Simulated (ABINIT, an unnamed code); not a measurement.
An input for ABINIT 10.8.3 (AlPO4 (I-4)):

```
acell 3*1.0 Angstrom
rprim 
  -2.510356154100 2.510356154100 3.689080783300
  2.510356154100 -2.510356154100 3.689080783300
  2.510356154100 2.510356154100 -3.689080783300
ntypat 3
znucl 13 15 8
natom 6
typat 1 2 3 3 3 3
xred 
  0.000000000000 0.000000000000 0.000000000000
  0.750000000000 0.250000000000 0.500000000000
  0.961978630000 0.598111740000 0.824924340000
  0.862945710000 0.038021370000 0.636133110000
  0.773187400000 0.137054290000 0.175075660000
  0.401888260000 0.226812600000 0.363866890000
pp_dirpath "pseudos"
pseudos "Al.upf, P.upf, O.upf"
ecut 36
ngkpt 6 6 6
nshiftk 1
shiftk 0 0 0
kptopt 1
chksymbreak 0
istwfk *1
occopt 1
irdwfk 1
optdriver 3
nband 129
ecuteps 5.2
inclvkb 2
awtr 1
symchi 1
indata_prefix "in"
outdata_prefix "out"
tmpdata_prefix "tmp"
```

```sh
OMP_NUM_THREADS=1 mpirun -n 8 abinit run.abi > log
```

Estimate wall time and host memory on 8 MPI ranks of AMD EPYC 9R45, shared host.

It took 13 min; on shared hardware allow 6.4 min to 26 min. Peak host memory was 14 GiB.

[Paths, hosts, dates, memory and timing lines, banners, echoed tables and standing remarks are left out of the program output.]

[Logs are printed without paths, hosts, clocks, repeated set-up lines and the standing remarks that a program may print on its own settings, such as how far it seeks lower states.]

[Runs of the session that timed out or met a known fault of the program may be left out.]

[Hosts, paths, dates, database ids (printed as entryN), source tags and the programs' standing remarks are cut or masked in the printed files.]

[G0W0 gaps are taken among the corrected bands and points alone; a level outside them can change the order at an edge.]

[Where the unnamed code stands beside ABINIT at settings called matched, ABINIT's density can come from a denser mesh and the files from another edition; pairs whose starting gaps differed by over 0.03 eV were left out, so agreement reads better than it is.]
